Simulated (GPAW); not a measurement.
The O K edge of atom 2 in MnH2O2 (Cm), with 1 H at 0.97 Å and 3 Mn at 2.19 Å (distorted tetrahedral, site symmetry m), was computed in 2 ways: full core hole (charged cell) and no core hole. Program and functional: GPAW, LDA + U, Gaussian full width 0.9 eV up to 4 eV, rising linearly to 3.5 eV at 25 eV; cells of 5 and 15 atoms (the run without a hole in the smaller).

Each run is counted from its own lowest empty level or Fermi level and scaled to a mean of 1 over its first 20 eV.

| E (eV) | run 1 | run 2 |
| --- | --- | --- |
| -2.0 | 0.00 | 0.00 |
| -1.4 | 0.00 | 0.00 |
| -0.8 | 0.00 | 0.00 |
| -0.2 | 0.00 | 0.01 |
| 0.4 | 0.01 | 0.02 |
| 1.0 | 0.07 | 0.23 |
| 1.6 | 0.25 | 0.72 |
| 2.2 | 0.41 | 0.92 |
| 2.8 | 0.53 | 0.99 |
| 3.4 | 1.16 | 2.04 |
| 4.0 | 1.26 | 1.84 |
| 4.6 | 0.91 | 1.83 |
| 5.2 | 1.60 | 2.81 |
| 5.8 | 1.95 | 2.39 |
| 6.4 | 2.01 | 1.89 |
| 7.0 | 2.15 | 1.61 |
| 7.6 | 2.23 | 1.38 |
| 8.2 | 1.98 | 1.15 |
| 8.8 | 1.74 | 0.94 |
| 9.4 | 1.53 | 0.82 |
| 10.0 | 1.40 | 0.79 |
| 10.6 | 1.24 | 0.75 |
| 11.2 | 1.03 | 0.66 |
| 11.8 | 0.88 | 0.62 |
| 12.4 | 0.85 | 0.67 |
| 13.0 | 0.85 | 0.71 |
| 13.6 | 0.81 | 0.67 |
| 14.2 | 0.71 | 0.58 |
| 14.8 | 0.59 | 0.50 |
| 15.4 | 0.51 | 0.47 |
| 16.0 | 0.48 | 0.50 |
| 16.6 | 0.51 | 0.58 |
| 17.2 | 0.57 | 0.67 |
| 17.8 | 0.63 | 0.74 |
| 18.4 | 0.69 | 0.81 |
| 19.0 | 0.75 | 0.86 |
| 19.6 | 0.82 | 0.92 |
| 20.2 | 0.91 | 0.97 |
| 20.8 | 0.99 | 1.02 |
| 21.4 | 1.05 | 1.04 |
| 22.0 | 1.06 | 1.03 |
| 22.6 | 1.04 | 1.00 |
| 23.2 | 1.00 | 0.95 |
| 23.8 | 0.95 | 0.91 |
| 24.4 | 0.91 | 0.87 |
| 25.0 | 0.89 | 0.85 |
| 25.6 | 0.89 | 0.84 |
| 26.2 | 0.89 | 0.83 |
| 26.8 | 0.89 | 0.82 |
| 27.4 | 0.87 | 0.80 |
| 28.0 | 0.83 | 0.76 |
| 28.6 | 0.77 | 0.71 |
| 29.2 | 0.71 | 0.68 |
| 29.8 | 0.67 | 0.65 |
| 30.4 | 0.65 | 0.66 |
| 31.0 | 0.66 | 0.68 |
| 31.6 | 0.68 | 0.71 |

Which run is which?

Run 1: no core hole (area from −2 to 6 eV 4.7, main maxima 3.7 eV (1.42), 7.4 eV (2.25) and 21.9 eV (1.06)). Run 2: full core hole (charged cell) (area from −2 to 6 eV 8.1, main maxima 3.6 eV (2.25), 5.3 eV (2.83), 13.1 eV (0.72) and 21.5 eV (1.04)). With each curve scaled to its own mean, the area from −2 to 6 eV with the hole is 8.1 against 4.7, and the centre of weight from −1 to 20 eV moves by -0.8 eV: the hole pulls the absorber's empty states down.

What the underlying runs cost (GPAW, LDA+U, spin-polarised, MnH2O2, cutoff 500 eV), all on 4 MPI ranks of Intel Xeon Platinum 8488C (Sapphire Rapids), shared host:

| run | atoms | k-mesh | spectrum's k-mesh | empty bands | core hole | wall time |
| --- | --- | --- | --- | --- | --- | --- |
| SCF | 5 | 9×9×6 | – | – | – | 32 s |
| core-level spectrum | 5 | 9×9×6 | 5×5×3 | 35 | – | 61 s |
| core-level spectrum | 15 | 3×3×3 | 3×3×3 | 97 | FCH | 84 s |

[Hosts, paths, dates, database ids (printed as entryN), source tags and the programs' standing remarks are cut or masked in the printed files.]

[Lists of maxima count a maximum above −3 eV only where it reaches 4 % of the highest in the window and stands out from its surroundings by 2 % of it (1.5 % where it reaches 55 %); shoulders and weaker maxima are passed over, and of the rest the first, up to two pre-edge ones and the few strongest are named.]
